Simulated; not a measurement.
# Dielectric function and optical constants of HfO2, part 2 of 2

What colour and refractive index does HfO2 have at this level of theory? The cell comes from an older database entry, whose edges can differ from later determinations, mostly by under a per cent.

DFT, PBE, plane-wave PAW, default files, scalar-relativistic, independent-particle optical response without local fields.

So far, electronic dielectric constant ε∞, mean over x, y and z (by symmetry where fewer were run): step 3 (spectrum) 5.06.

### Step 4. Static response with local fields

A static field by perturbation theory: the induced potential is included, and the Born charges come with it.

This step: DFT, PBE, plane-wave PAW, default files, scalar-relativistic, static field response by perturbation theory with local fields.

Input file input.yaml:

```yaml
crystal:
  lattice:
    - [5.118, 0.0, 0.0]
    - [0.0, 5.1857, 0.0]
    - [-0.8586630598, 0.0, 5.2138671406]
  atoms:
    - { symbol: Hf, position: [0.2755, 0.4603, 0.708] }
    - { symbol: Hf, position: [0.7245, 0.9603, 0.792] }
    - { symbol: Hf, position: [0.7245, 0.5397, 0.292] }
    - { symbol: Hf, position: [0.2755, 0.0397, 0.208] }
    - { symbol: O, position: [0.0742, 0.1684, 0.8467] }
    - { symbol: O, position: [0.9258, 0.6684, 0.6533] }
    - { symbol: O, position: [0.9258, 0.8316, 0.1533] }
    - { symbol: O, position: [0.0742, 0.3316, 0.3467] }
    - { symbol: O, position: [0.4487, 0.7419, 0.9801] }
    - { symbol: O, position: [0.5513, 0.2419, 0.5199] }
    - { symbol: O, position: [0.5513, 0.2581, 0.0199] }
    - { symbol: O, position: [0.4487, 0.7581, 0.4801] }
kpoints:
  mp_grid: { grid: [5, 5, 5] }
scf:
  occupations: { method: fixed }
hamiltonian:
  xc: pbe
  pseudopotentials: { kind: paw }
dielectric: {}
```

Run with:

```console
> dft run input.yaml --threads 4 --pin off --max-ram 8192MiB --backend cpu --events-out ev --progress --plain --runs-dir out
```

Numbers of over 12 decimals in the logs are rounded to 6 here.

The log of the run:

```text
[...]
Crystal: 12 atoms, lattice volume = 138.378 Å³
Basis set: ecut = 420 eV, 2699 PW (Γ), exchange–correlation on 72×72×72 points (8 copies of the dense FFT grid, shifted against one another)
Bands: 92, of which v1, the nominal top of the filled ones, is band 76 counted from 1 (75 counted from 0)
Symmetry: 4 space group operations
k-points: 63 of 125 (irreducible under 1 space group operation, time reversal used)
[...]
SCF iter   1: F=—  HF=-67446.629148 eV  |F-HF|=—  |Δ(HF+E_count)|=         —  Δρ=2.97e-3  dr2=5.19e-3  ethr=1.77e-3  ⟨swp⟩=4.5  Hψ=16056  notcnv=0  defer=734
[...]
SCF iter  11: F=-67446.631309 eV  HF=-67446.631309 eV  |F-HF|=5.82e-11  |Δ(HF+E_count)|=  8.73e-11  Δρ=1.49e-7  dr2=3.70e-11  ethr=1.00e-12  ⟨swp⟩=11.1  Hψ=23926  notcnv=0
SCF 1 converged in 11 iterations: F = -67446.631309 eV  dr2 = 3.70e-11
[...]
DFPT response loops at Γ: preconditioner auto → Resta (q_TF=auto, 2.771 Å⁻¹)  ε∞=3.8 (no band partly filled); β = 1.00, the filter's whole step (`scf.mixing.beta` (0.50) is not read by the response loops at its default; to damp them type it under 1.00, their step now; it binds the ground state too); Broyden in place of MSR1
── the response to a field inside a basis, on 6×6×6 k-points: an SCF that follows is theirs, and a resumed run solves both again ──
Bands: 77, of which v1, the nominal top of the filled ones, is band 76 counted from 1 (75 counted from 0)
k-points: 54 of 216
[...]
Eigensolver: Dense (54 Hₖ)
SCF iter   1: F=—  HF=-67446.354360 eV  |F-HF|=—  |Δ(HF+E_count)|=         —  Δρ=5.61e-4  dr2=1.14e-4  ethr=1.00e-1
[...]
SCF iter   5: F=-67446.354394 eV  HF=-67446.354394 eV  |F-HF|=2.78e-8  |Δ(HF+E_count)|=   2.75e-7  Δρ=8.82e-6  dr2=7.72e-8  ethr=6.92e-10
SCF 1 converged in 5 iterations: F = -67446.354394 eV  dr2 = 7.72e-8
[...]
SCF converged after 11 iterations
Free energy (F): -67446.631309 eV
[...]
Internal energy: -67446.631309 eV  (E = F + TS)
E sigma→0 (E₀):  -67446.631309 eV
Fermi energy:    14.121266 eV
[...]
--- Band table (eV; the first three rows and the last of 63) ---
  k-point 0: bands = [... 72 lower, 13.6273, 13.6437, 13.9810, 14.1213, 18.7055, 19.2716, 19.4466, 19.6676, ... 12 higher]
  k-point 1: bands = [... 72 lower, 13.3529, 13.5929, 13.8568, 13.9846, 18.7678, 19.1958, 19.2620, 19.7540, ... 12 higher]
  k-point 2: bands = [... 72 lower, 13.4231, 13.4585, 13.5635, 13.7475, 18.8857, 19.0208, 19.3252, 19.5041, ... 12 higher]
  k-point 62: bands = [... 72 lower, 13.1877, 13.3660, 13.5066, 13.8885, 18.5959, 19.1460, 19.1853, 19.6746, ... 12 higher]
--- Dielectric response (ions clamped): 3 representative field directions + reference, inside a basis on a mesh of 216 k-points (Σ response iterations 15) ---
  ε∞ (high-frequency dielectric tensor):
        4.923887    -0.000000     0.140976
       -0.000000     4.971381     0.000000
        0.140976     0.000000     4.674181
  Born effective charges Z* (e; rows j = field, columns β = displacement):
    site 0:
         5.30812    0.39506    0.22705
         0.20515    5.34909   -0.15818
         0.23343   -0.34798    4.84965
    site 1:
         5.30812   -0.39506    0.22705
        -0.20515    5.34909    0.15818
         0.23343    0.34798    4.84965
    site 2:
         5.30812    0.39506    0.22705
         0.20515    5.34909   -0.15818
         0.23343   -0.34798    4.84965
    site 3:
         5.30812   -0.39506    0.22705
        -0.20515    5.34909    0.15818
         0.23343    0.34798    4.84965
    site 4:
        -2.92088   -1.05815   -0.22858
        -1.25645   -2.60473    0.69677
        -0.18242    0.72204   -2.29275
    site 5:
        -2.92088    1.05815   -0.22858
         1.25645   -2.60473   -0.69677
        -0.18242   -0.72204   -2.29275
    site 6:
        -2.92088   -1.05815   -0.22858
        -1.25645   -2.60473    0.69677
        -0.18242    0.72204   -2.29275
    site 7:
        -2.92088    1.05815   -0.22858
         1.25645   -2.60473   -0.69677
        -0.18242   -0.72204   -2.29275
    site 8:
        -2.38724   -0.11818    0.00153
        -0.18080   -2.74437   -0.37667
        -0.05101   -0.44008   -2.55689
    site 9:
        -2.38724    0.11818    0.00153
         0.18080   -2.74437    0.37667
        -0.05101    0.44008   -2.55689
    site 10:
        -2.38724   -0.11818    0.00153
        -0.18080   -2.74437   -0.37667
        -0.05101   -0.44008   -2.55689
    site 11:
        -2.38724    0.11818    0.00153
         0.18080   -2.74437    0.37667
        -0.05101    0.44008   -2.55689
  Z* charge neutrality: 7.287e-3 e pre-enforcement
  solved inside a basis spanned on kpoints, on 6×6×6 k-points, taken by the longest dipole's decay: ε∞ is read to err by 1.7e-2, Z* by 1.5e-1 e (field_mesh: kpoints solves on kpoints); Z* is corrected for what the basis lacks
```

The job ended after 3.3 min (4 threads of Arm Neoverse V2, shared host; peak memory 3.3 GiB).

Numbers from this step:

| Item | Value |
| --- | --- |
| electronic dielectric constant ε∞, mean over x, y and z (by symmetry where fewer were run) | 4.856 |

ε∞ with local fields:

```
4.92 0.00 0.14
0.00 4.97 0.00
0.14 0.00 4.67
```

Diagonal elements. Born, by row:

| atom | Z*xx (e) | Z*yy (e) | Z*zz (e) |
| --- | --- | --- | --- |
| Hf1 | 5.308 | 5.349 | 4.85 |
| Hf2 | 5.308 | 5.349 | 4.85 |
| Hf3 | 5.308 | 5.349 | 4.85 |
| Hf4 | 5.308 | 5.349 | 4.85 |
| O5 | -2.921 | -2.605 | -2.293 |
| O6 | -2.921 | -2.605 | -2.293 |
| O7 | -2.921 | -2.605 | -2.293 |
| O8 | -2.921 | -2.605 | -2.293 |
| O9 | -2.387 | -2.744 | -2.557 |
| O10 | -2.387 | -2.744 | -2.557 |
| O11 | -2.387 | -2.744 | -2.557 |
| O12 | -2.387 | -2.744 | -2.557 |

Mean Born charges are Hf +5.17 and O -2.58, against formal valences of +4 and -2. That of Hf exceeds its valence by 29 %, the mark of charge moving along hybridised bonds as the atoms shift.

### Step 5. Outcome

| Item | Value |
| --- | --- |
| gap on the path | 4.15 eV |
| least direct gap on the path | 4.23 eV |
| electronic dielectric constant ε∞, mean over x, y and z (by symmetry where fewer were run) (independent particles) | 5.06 |
| absorption onset, first axis (α over 10⁴ cm⁻¹, or the direct gap if that lies higher) | 4.62 eV |
| main peak of Im epsilon, first axis | 7.31 eV |
| electronic dielectric constant ε∞, mean over x, y and z (by symmetry where fewer were run) (static response with local fields) | 4.86 |

In words: At this level (PBE, independent particles) HfO2 has a mean ε∞ = 5.06 (4.86 with local fields) and n = 2.28 at 1550 nm (E ∥ x); absorption sets in near 4.6 eV, and Im ε peaks at 7.3 eV (E ∥ x). The gap is indirect (4.15 eV), so absorption without phonons can begin only at the direct gap of 4.23 eV. The absorption coefficient passes 10⁴ cm⁻¹ at 4.62 eV, in the ultraviolet, so the visible is passed. Distinct maxima of Im ε, read by a parabola through the highest points, lie at 5.91 eV (6.6), 7.31 eV (7.0), 9.05 eV (6.7) and 9.82 eV (6.9) for E ∥ x. The static values by axis are 5.14 (x), 5.16 (y), 4.87 (z). The f-sum over the summed bands holds 66.4 of the cell's 152 electrons outside the frozen cores, 104 of which lie in bands more than 12 eV below the Fermi level, whose transitions come at higher energies. Up to 14 eV the strength has a mean oscillator energy of 8.6 eV, and these transitions give 79 % of ε∞ − 1 along x; the rest comes from higher ones. Through 1 µm of it, D65 light comes out colourless, dimmed by reflection (x = 0.314, y = 0.330; 73 % transmitted). With local fields and the functional's kernel the static response is 4.86 against 5.06 for independent particles (-4 %). In the base spectrum excitons and phonon-assisted transitions are missing, and so are local fields; PBE gaps are as a rule too small, which pulls the onset down and ε∞ up. In the base run ε includes the program's bounded estimate of what the bands above those summed add. Spin-orbit coupling is left out although heavy atoms are present.

[Logs are printed without paths, hosts, clocks, repeated set-up lines and the standing remarks that a program may print on its own settings, such as how far it seeks lower states.]

[Hosts, paths, dates, database ids (printed as entryN), source tags and the programs' standing remarks are cut or masked in the printed files.]
